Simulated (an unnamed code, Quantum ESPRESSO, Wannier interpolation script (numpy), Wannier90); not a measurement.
# InBi: intrinsic spin Hall effect

Wanted: a Wannier model of InBi with spin–orbit coupling and its spin Hall conductivity.

Main program and level: unnamed code; PBE, plane waves, spinors with spin–orbit coupling; Wannier interpolation.

## 1. The starting structure

It takes space group F-43m (No. 216, cubic). The conventional cell has a = 6.767 Å, b = 6.767 Å, c = 6.767 Å, α = 90.00°, β = 90.00°, γ = 90.00°. In has 4 Bi at 2.93 Å nearest. Nearest to Bi lie 4 In at 2.93 Å. Farther neighbours are not listed.

The cell is taken from the Materials Project. The cell comes from a database of computed structures and need not be a phase that has been made.

## 2. Self-consistent run

A spin Hall current needs spin–orbit coupling here, so the states are spinors from the start. The run fixes the density and the energy scale for the windows of the Wannier step. A path through the zone is solved too, as a test for the model.

The input, input.yaml:

```yaml
crystal:
  lattice:
    - [0.0, 3.38353831, 3.38353831]
    - [3.38353831, 0.0, 3.38353831]
    - [3.38353831, 3.38353831, 0.0]
  atoms:
    - { symbol: In, position: [0.0, 0.0, 0.0] }
    - { symbol: Bi, position: [0.25, 0.25, 0.25] }
kpoints:
  mp_grid: { grid: [6, 6, 6] }
  band_path:
    path:
      - [0.0, 0.0, 0.0]
      - [-0.5, -0.5, 0.0]
      - [-0.375, -0.375, 0.25]
      - [-0.375, 0.0, 0.375]
      - [0.0, 0.0, 0.0]
      - [0.0, 0.0, 0.5]
    npoints: 15
scf:
  occupations: { method: fermi_dirac, width: 0.05 }
  n_extra_bands: 10
  max_iter: 120
hamiltonian:
  xc: pbe
  pseudopotentials: { kind: nc_fr }
magnetization:
  noncollinear: true
  spin_orbit: true
basis:
  ecutwfc: 760.0
output:
  write_bands: true
  eigenvalues: true
checkpoint:
  write: ck
```

The run is started by

```console
$ dft run input.yaml --threads 2 --pin off --max-ram 6144MiB --backend cpu --events-out ev --progress --plain --runs-dir out
```

Numbers of over 12 decimals in the logs are rounded to 6 here.

The program printed:

```text
Warning: basis.ecutwfc = 760 eV is below the records' recommended 952.398519 eV, and the density's cutoff is lower with it unless basis.ecutrho_ratio is high enough to keep the records' density cutoff: compare with a run at a higher cutoff
scf.n_extra_bands = 10 over 28 filled bands (N_el = 28.0): the run solves 38 bands
Engine: dft, aarch64-unknown-linux-gnu
Pseudopotentials: kind: nc_fr
Pseudopotential: In, nc_fr, valence charge 13, recommended cutoff 952.398519 eV (normal), In.nc_fr.paw (PseudoDojo's, or run here from an input of PseudoDojo's: the run reads no file of this project's for it)
Pseudopotential: Bi, nc_fr, valence charge 15, recommended cutoff 897.975746 eV (normal), Bi.nc_fr.paw (PseudoDojo's, or run here from an input of PseudoDojo's: the run reads no file of this project's for it)
Functional definition: PBE
  parameter kappa = 0.804
  parameter beta = 0.066725
  exchange = pbe_x(kappa = kappa, mu = beta*pi^2/3)
  correlation = pbe_c(beta = beta)
non-collinear run that drives no moment, with spin-orbit: no starting moment large enough to seed its density (crystal.atoms[].spin), no starting occupations that ask for one, no magnetisation constraint and no magnetic field, so the semilocal B_xc is pinned to zero
Crystal: 2 atoms, lattice volume = 77.472 Å³
Basis set: ecut = 760 eV, 3695 PW (Γ)
Bands: 38, of which v1, the nominal top of the filled ones, is band 28 counted from 1 (27 counted from 0)
Symmetry: 24 space group operations + 24 with time reversal
Magnetic group: BNS 216.75 (UNI 1577), of the structure as read, at distance tolerance 4.3e-5 Å
k-points: 16 of 216 (time reversal used)
Projection manifold: j_resolved (fully-relativistic pseudo-atomic orbitals)
Non-local potential: In, projectors of the file, l = 0: 2, l = 1: 4, l = 2: 4
Non-local potential: Bi, projectors of the file, l = 0: 2, l = 1: 4, l = 2: 4, l = 3: 4
Initial density: superposition of atomic densities (chi_scale 0.1, normalization cell, long waves kept (reshape's long-wave potential 0.00 eV rms))
Initial wavefunctions: pseudopotential atomic-orbital guess
Functional: x = pbe(κ = 0.804, μ = 0.219515), c = pbe(β = 0.066725)
SCF iter   1: F=—  HF=-4029.090429 eV  |F-HF|=—  |Δ(HF+E_count)|=         —  Δρ=1.62e-2  dr2=2.02e-1  dr2_m=0.00e0 (ungated)  ethr=3.10e-3  |M|=0.00e0 ∫|m|=0.00e0 μB  |m|>n=0.0e0 m-floor=0.0e0 τ_xc=0.0e0  β_m=0.30  ⟨swp⟩=8.8  Hψ=3293  notcnv=0  defer=3
preconditioner: auto → none  [insulator: Δε(μ)=0.218 eV  Ē_g=17.177 eV  σ=0.050 eV  W_gap=0.60  n_scr=14 (ndim 8)  ℏωp=20.7 eV  f_vac=0.032  D(μ)=0.40/eV (n_scr^D=0)  ε∞_Penn≈2.4]
SCF iter   2: F=—  HF=-4029.073322 eV  |F-HF|=—  |Δ(HF+E_count)|=   1.71e-2  Δρ=1.08e-2  dr2=9.01e-2  dr2_m=0.00e0 (ungated)  ethr=7.23e-4  |M|=0.00e0 ∫|m|=0.00e0 μB  |m|>n=0.0e0 m-floor=0.0e0 τ_xc=0.0e0  β_m=0.60  ⟨swp⟩=2.1  Hψ=808  notcnv=0  defer=28
SCF iter   3: F=—  HF=-4029.067379 eV  |F-HF|=—  |Δ(HF+E_count)|=   5.94e-3  Δρ=1.78e-3  dr2=9.49e-4  dr2_m=0.00e0 (ungated)  ethr=3.22e-4  |M|=0.00e0 ∫|m|=0.00e0 μB  |m|>n=0.0e0 m-floor=0.0e0 τ_xc=0.0e0  β_m=0.72  ⟨swp⟩=2.0  Hψ=1128  notcnv=0  defer=41
SCF iter   4: F=—  HF=-4029.067373 eV  |F-HF|=—  |Δ(HF+E_count)|=   5.58e-6  Δρ=5.53e-4  dr2=1.98e-4  dr2_m=0.00e0 (ungated)  ethr=3.39e-6  |M|=0.00e0 ∫|m|=0.00e0 μB  |m|>n=0.0e0 m-floor=0.0e0 τ_xc=0.0e0  β_m=0.65  ⟨swp⟩=2.8  Hψ=1040  notcnv=0  defer=44
SCF iter   5: F=—  HF=-4029.067327 eV  |F-HF|=—  |Δ(HF+E_count)|=   4.64e-5  Δρ=9.84e-5  dr2=7.85e-6  dr2_m=0.00e0 (ungated)  ethr=7.08e-7  |M|=0.00e0 ∫|m|=0.00e0 μB  |m|>n=0.0e0 m-floor=0.0e0 τ_xc=0.0e0  β_m=0.67  ⟨swp⟩=2.4  Hψ=999  notcnv=0  defer=44
SCF iter   6: F=—  HF=-4029.067435 eV  |F-HF|=—  |Δ(HF+E_count)|=   1.08e-4  Δρ=2.40e-5  dr2=4.91e-7  dr2_m=0.00e0 (ungated)  ethr=2.80e-8  |M|=0.00e0 ∫|m|=0.00e0 μB  |m|>n=0.0e0 m-floor=0.0e0 τ_xc=0.0e0  β_m=0.66  ⟨swp⟩=3.6  Hψ=1233  notcnv=0  defer=44
SCF iter   7: F=-4029.067435 eV  HF=-4029.067435 eV  |F-HF|=4.45e-8  |Δ(HF+E_count)|=   2.17e-7  Δρ=6.69e-6  dr2=2.41e-8  dr2_m=0.00e0 (ungated)  ethr=3.57e-10  |M|=0.00e0 ∫|m|=0.00e0 μB  |m|>n=0.0e0 m-floor=0.0e0 τ_xc=0.0e0  ⟨swp⟩=14.0  Hψ=3374  notcnv=0
SCF 1 converged in 7 iterations: F = -4029.067435 eV  dr2 = 2.41e-8
NSCF: frozen V_eff on 76 k-points
SCF converged after 7 iterations
Magnetization: |M| = 0.0000 μB,  M = (+0.0000, +0.0000, +0.0000) μB
Absolute magnetization: 0.0000 μB (∫|m|)
  site 0: m = (+0.0000, +0.0000, +0.0000) μB, |m| = 0.0000 μB  (R = 1.21 Å)
  site 1: m = (+0.0000, +0.0000, +0.0000) μB, |m| = 0.0000 μB  (R = 1.21 Å)
Free energy (F): -4029.067435 eV
Harris-Foulkes:  -4029.067435 eV  (|F-HF|=4.45e-8)
Internal energy: -4029.064357 eV  (E = F + TS)
E sigma→0 (E₀):  -4029.065896 eV
Entropy (-TS):   -0.003078 eV (-1.539 meV/atom)
Fermi energy:    7.221443 eV
--- Per-component energies (eV) ---
  E_band       = -207.339780
  E_kinetic    = 2195.658971
  E_local      = -3128.977072  (includes V_loc(G=0)·N_el)
  E_nonlocal   = -814.490463
  E_hartree    = 1097.446366
  E_xc         = -1123.991870
  E_vxc        = -654.424820  (∫ρ·V_xc dr)
  E_ewald      = -2254.710290
  E_smearing   = -0.003078  (= −TS)
  E_closure    = -0.000000  (closes the sum)
  Σ components = -4029.067435   (vs F -4029.067435, Δ=0.00e0)
--- Band table (eV; the first three rows and the last of 16) ---
  k-point 0: bands = [... 24 lower, 5.6407, 5.6407, 7.7818, 7.7818, 7.7818, 7.7818, 9.6601, 9.6601, ... 6 higher]
  k-point 1: bands = [... 24 lower, 5.8723, 5.8723, 7.4220, 7.4233, 7.6040, 7.6040, 10.1754, 10.1754, ... 6 higher]
  k-point 2: bands = [... 24 lower, 5.5979, 5.5979, 6.9347, 6.9347, 7.1969, 7.1969, 10.5874, 10.5874, ... 6 higher]
  k-point 15: bands = [... 24 lower, 3.8854, 4.6729, 4.9637, 5.0128, 9.0389, 9.5600, 9.5870, 9.9223, ... 6 higher]
```

It took 31 s on 2 threads of Arm Neoverse V2, shared host; peak memory 0.74 GiB; 61 s of CPU time.

The column dr2 measures how far the density is from self-consistency, as an energy; F and HF (Harris–Foulkes) agree once it is small.

Read from the output:

| Property | Result |
| --- | --- |
| Fermi energy | 7.221 eV |

The run, held to time reversal, converged; its Fermi energy lies at 7.22 eV on this program's zero.

The cutoff lies under the one recommended for these potentials, to save time; total energies need not be converged at it.

## 3. Overlaps and projections

Hall sums need up to millions of k-points, far too many to solve directly. Wannier functions carry the Hamiltonian from a coarse mesh to any point. States in the frozen window are kept exactly on the mesh, and the wide outer window gives the s and p orbitals states to project on.

Trial orbitals: In 5s, In 5p, Bi 6s and Bi 6p (16 spinor functions). The windows are counted from the Fermi energy of the run before: outer to 12.7 eV above it, frozen to 2.6 eV.

input.yaml, the sections that differ from step 2:

```yaml
kpoints:
  mp_grid: { grid: [6, 6, 6] }
checkpoint:
  read: ck
  post_process_only: true
output:
  wannier:
    kmesh: [4, 4, 4]
    projections:
      - { species: In, l: s, shell: 5 }
      - { species: In, l: p, shell: 5 }
      - { species: Bi, l: s, shell: 6 }
      - { species: Bi, l: p, shell: 6 }
    seedname: w
    disentanglement: { window: [-4.44, 19.88], frozen_window: [-4.44, 9.81] }
# crystal, scf, hamiltonian, magnetization, basis: as in step 2
```

The program printed:

```text
[...]
Crystal: 2 atoms, lattice volume = 77.472 Å³
Basis set: ecut = 760 eV, 3695 PW (Γ)
Bands: 38, of which v1, the nominal top of the filled ones, is band 28 counted from 1 (27 counted from 0)
Symmetry: 24 space group operations + 24 with time reversal
[...]
k-points: 16 of 216 (time reversal used)
Projection manifold: j_resolved (fully-relativistic pseudo-atomic orbitals)
[...]
Stability of the state it starts from, as read at its close in the noncollinear treatment: not read negative (Ritz values of 1 − χ₀K, real part plus size of imaginary part, from 0.94 to 1.4, by its mixing steps under the symmetry group of the SCF that read it)
[...]
NSCF: frozen V_eff on 16 k-points
SCF 1: post-processed at a frozen density
[...]
WARN: eigensolver did not converge in 2 slots of this pass, the one above among them; of largest residual over every band (k=9): 1 band(s) unlocked (lowest unlocked band 37, counted from 0; max residual 1.13e-4 eV among the unlocked bands, 1.13e-4 eV over every band); of lowest unlocked band (k=7): band 36
the Wannier pass solved 10 of the 64 points of its mesh, and has the states at the others by symmetry: states obtained by the crystal's operations at points that were solved too leave a residual of 2.49e-13 eV (read by the count's bands and the next), within 5.56e-6 eV
[...]
post-processed at a frozen density (a non-self-consistent diagonalisation pass)
Frozen density: held to its close (this run's Kohn–Sham map moves it by 0.997 times the closing residual that it is held to, a close tighter than 2.5e-8 e/Å³ being held as that figure; up to 4 times is held)
Magnetization: |M| = 0.0000 μB,  M = (+0.0000, +0.0000, +0.0000) μB
Absolute magnetization: 0.0000 μB (∫|m|)
  site 0: m = (+0.0000, +0.0000, +0.0000) μB, |m| = 0.0000 μB  (R = 1.21 Å)
  site 1: m = (+0.0000, +0.0000, +0.0000) μB, |m| = 0.0000 μB  (R = 1.21 Å)
Free energy (F): -4029.067435 eV
[...]
Internal energy: -4029.064357 eV  (E = F + TS)
E sigma→0 (E₀):  -4029.065896 eV
Entropy (-TS):   -0.003078 eV (-1.539 meV/atom)
Fermi energy:    7.221443 eV
[...]
--- Band table (eV; the first three rows and the last of 16) ---
  k-point 0: bands = [... 24 lower, 5.6407, 5.6407, 7.7818, 7.7818, 7.7818, 7.7818, 9.6601, 9.6601, ... 6 higher]
  k-point 1: bands = [... 24 lower, 5.8723, 5.8723, 7.4220, 7.4233, 7.6040, 7.6040, 10.1754, 10.1754, ... 6 higher]
  k-point 2: bands = [... 24 lower, 5.5979, 5.5979, 6.9347, 6.9347, 7.1969, 7.1969, 10.5874, 10.5874, ... 6 higher]
  k-point 15: bands = [... 24 lower, 3.8854, 4.6729, 4.9637, 5.0128, 9.0389, 9.5600, 9.5870, 9.9223, ... 6 higher]
```

Elapsed: 48 s, on 2 threads; peak memory 0.82 GiB; 96 s of CPU time.

The run warns that some states missed the solver's threshold; the test on the path below shows whether that reached the model.

The run wrote the overlaps, projections and energies for the next step.

(Continued in part 2 of 2.)

[Logs and program files are shortened in this print: banners, set-up blocks, solver, clock and traceback lines can be left out without a mark of their own.]

[Logs are printed without paths, hosts, clocks, repeated set-up lines and the standing remarks that a program may print on its own settings, such as how far it seeks lower states.]

[Hosts, paths, dates, database ids (printed as entryN), source tags and the programs' standing remarks are cut or masked in the printed files.]

[Where a cell is said to come from a database of computed structures, the database is the Materials Project.]

[Lattice constants of own cells that a recipe calls measured were typed without a cited source.]

[This study's Quantum ESPRESSO runs used version 7.5.]
